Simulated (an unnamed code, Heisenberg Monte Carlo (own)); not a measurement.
## RbVF3: checking a spin model with pencil and paper

The couplings of RbVF3 come from one DFT run. What ordering temperature do they give in mean field, and can the program's values be reproduced by hand?

Main program and level: unnamed code; PBEsol with U = 3.2 eV on V d; plane-wave spin-polarised DFT, collinear, PAW, exchange couplings from one run's states; PAW set soft_1.

In doubt: couplings from runs with rigid moments are approximate, which bears on exchange couplings and what follows from them.

## (1) Set-up

Symmetry: Pm-3m, No. 221, cubic system. Conventional cell: a = 4.182 Å, b = 4.182 Å, c = 4.182 Å, α = 90.00°, β = 90.00°, γ = 90.00°. Nearest to Rb lie 12 F at 2.96 Å. V has 6 F at 2.09 Å nearest. Nearest to F lie 2 V at 2.09 Å and 4 Rb at 2.96 Å. Farther neighbours and most contacts between anions are not listed.

Structure file:

```cif
data_structure
_symmetry_space_group_name_H-M 'Pm-3m'
_symmetry_Int_Tables_number 221
_cell_length_a 4.1820
_cell_length_b 4.1820
_cell_length_c 4.1820
_cell_angle_alpha 90.000
_cell_angle_beta 90.000
_cell_angle_gamma 90.000
_cell_volume 73.14
loop_
_atom_site_label
_atom_site_type_symbol
_atom_site_symmetry_multiplicity
_atom_site_Wyckoff_symbol
_atom_site_fract_x
_atom_site_fract_y
_atom_site_fract_z
_atom_site_occupancy
Rb1 Rb 1 a 0.00000 0.00000 0.00000 1
V1 V 1 b 0.50000 0.50000 0.50000 1
F1 F 3 c 0.50000 0.50000 0.00000 1
```

## (2) What the run gave

The input, input.yaml:

```yaml
crystal:
  lattice:
    - [8.364, 0.0, 0.0]
    - [4.182, 4.182, 0.0]
    - [4.182, 0.0, 4.182]
  atoms:
    - { symbol: Rb, position: [0.0, 0.0, 0.0] }
    - { symbol: Rb, position: [0.5, 0.0, 0.0] }
    - { symbol: V, position: [0.75, 0.5, 0.5], spin: 2.2 }
    - { symbol: V, position: [0.25, 0.5, 0.5], spin: -2.2 }
    - { symbol: F, position: [0.0, 0.5, 0.0] }
    - { symbol: F, position: [0.5, 0.5, 0.0] }
    - { symbol: F, position: [0.5, 0.5, 0.5] }
    - { symbol: F, position: [0.0, 0.5, 0.5] }
    - { symbol: F, position: [0.0, 0.0, 0.5] }
    - { symbol: F, position: [0.5, 0.0, 0.5] }
magnetization:
  spin_polarized: true
kpoints:
  mp_grid: { grid: [4, 8, 8] }
  band_path:
    path:
      - [0.0, 0.0, 0.0]
      - [0.0, 0.5, 0.0]
      - [0.25, 0.625, 0.25]
      - [0.75, 0.75, 0.375]
      - [0.0, 0.0, 0.0]
      - [0.5, 0.5, 0.5]
      - [0.5, 0.75, 0.25]
    npoints: 11
hamiltonian:
  xc: pbesol
  hubbard:
    sites: [{ species: V, l: d, u_eff: 3.2, starting_ns: occupation_matrices }]
    projectors: ortho-atomic
  pseudopotentials: { kind: paw, paw: { folder: soft_1 }, xc_functional: pbe }
scf:
  occupations: { method: fermi_dirac, width: 0.05 }
  lower_state_search: "off"
output:
  write_bands: true
  eigenstates:
    nscf_kmesh: { grid: [4, 8, 8] }
    top_band: c86
    exchange_couplings: { magnetic: [{ species: V }] }
checkpoint:
  read: ground.run
```

The run is started by

```bash
> dft run input.yaml --threads 4 --pin off --max-ram 8192MiB --backend cpu --events-out ev --progress --plain --runs-dir out
```

Numbers of over 12 decimals in the logs are rounded to 6 here.

The program printed:

```text
[...]
k-point 1 ↑: bands = [... 39 lower, 3.4453, 7.0685, 7.1010, 7.1010, 10.7951, 11.3927, 11.5061, 12.7689, ... 9 higher]
  k-point 2 ↑: bands = [... 39 lower, 3.4393, 7.0766, 7.1766, 7.1766, 11.3638, 11.4074, 11.7857, 12.7701, ... 9 higher]
  k-point 18 ↓: bands = [... 39 lower, 3.1791, 7.1717, 7.1913, 7.1913, 11.7868, 11.7868, 12.7259, 12.7461, ... 9 higher]
Occupation matrices written to <dir>
[key lines of the parts left out:]
SCF converged after 13 iterations
Magnetization: 0.0000 μB (43.0000 up, 43.0000 down)
Free energy (F): -17014.788003 eV
Fermi energy:    9.028710 eV
```

The job ended after 1.9 min (4 threads of Intel Xeon Platinum 8488C (Sapphire Rapids), shared host; peak memory 2.2 GiB).

This run about the antiferromagnetic state, at constrained moments, gave the couplings below. The convention is E = −Σ J_ij e_i·e_j over ordered pairs of unit vectors, so every pair counts twice and J > 0 favours parallel moments. The V atoms that carry the moments see the same couplings, so one of them stands for all; s is +1 for neighbours whose moment is parallel in this state and −1 for opposed ones.

```
distance (Å)  neighbours z   s  J (meV)
        4.18             6  -1    -2.79
        5.91            12  +1  0.00396
```

Shells beyond 5.91 Å are left out: from this cut on the running sum stays, over the next shells, within 2.5 % of the sum out to 10.2 Å, so closeness to the program's value is partly built in; the exercise shows the formula.

## (3) The molecular field

Replace the neighbours of one spin by their thermal mean, ⟨e_j⟩ = s_j m ẑ. Since each pair enters the energy twice, the spin feels E = −h e_z with h = 2 J₀ m and J₀ = Σ z s J. A classical unit vector in this field has m = L(h/k_BT), and the Langevin function starts as L(x) ≈ x/3. A solution with m ≠ 0 first appears where 2 J₀/(3 k_BT) = 1.

| distance (Å) | z × s × J | term (meV) | running J₀ (meV) | 2 J₀/3k_B (K) |
| --- | --- | --- | --- | --- |
| 4.18 | 6 × (-1) × (-2.79) | 16.7 | 16.7 | 130 |
| 5.91 | 12 × (+1) × (0.00396) | 0.0475 | 16.8 | 130 |

With k_B = 0.08617 meV/K: T = 2 × 16.79 / (3 × 0.08617) = 130 K. The program, summing all shells, gives 130 K.

## (4) A check against total energies

The energy of a collinear order is −Σ z s J a spin, with the signs s of that order. Summed by program over every pair out to 10.2 Å, against the free energies of self-consistent runs at a smearing of 0.05 eV (meV a magnetic atom, above «antiferro q=(1/2,1/2,1/2) +−»; q in fractions of the reciprocal vectors of the smallest cell):

| typed order | from the couplings | self-consistent | largest moment (μB) |
| --- | --- | --- | --- |
| antiferro q=(0,1/2,1/2) +− | 11.3 | 11.0 | 2.25 |
| antiferro q=(0,0,1/2) +− | 22.4 | 22.2 | 2.25 |
| ferro + | 33.5 | 33.1 | 2.25 |

## (5) Results

```json
{"J₀ from the table": "16.8 meV", "mean-field temperature by hand": "130 K", "mean-field temperature of the program": "130 K"}
```

The table gives J₀ = 16.8 meV and a mean-field temperature of 130 K, 0.075 % from the program's value. Summed by distance, the neighbours at 4.18 Å support the order most, with 16.7 meV. The couplings miss the energies of the other orders by up to 2 %; leaving out the last 1 Å of pairs moves the sums by under 0.01 meV. Fluctuations lower the estimate: 85.9 K by Tyablikov, 88.9 K by Monte Carlo (own code), smoothed heat-capacity peak and 97.5 K by its susceptibility peak, against 130 K in mean field.

What this leaves open: In sibling runs with other settings (the kind of rotation, the Hubbard U and strain; 1 of 12 at rigid moments) the mean-field temperature, where this order stays the lowest by its couplings, runs from 80.6 to 271 K. This exercise is set only for crystals whose listed pairs give the program's mean-field value within 4 %, so that agreement is no test of the method. Temperatures are for classical spins of fixed length. The cell is a database entry; whether it is the phase that this substance takes at low temperature was not checked, so the results belong to this structure alone. The program's own search for lower states was off in the run that this rests on.

[Logs and program files are shortened in this print: banners, set-up blocks, solver, clock and traceback lines can be left out without a mark of their own.]

[Logs are printed without paths, hosts, clocks, repeated set-up lines and the standing remarks that a program may print on its own settings, such as how far it seeks lower states.]

[Hosts, paths, dates, database ids (printed as entryN), source tags and the programs' standing remarks are cut or masked in the printed files.]

[Where a cell is said to come from a database of computed structures, the database is the Materials Project.]
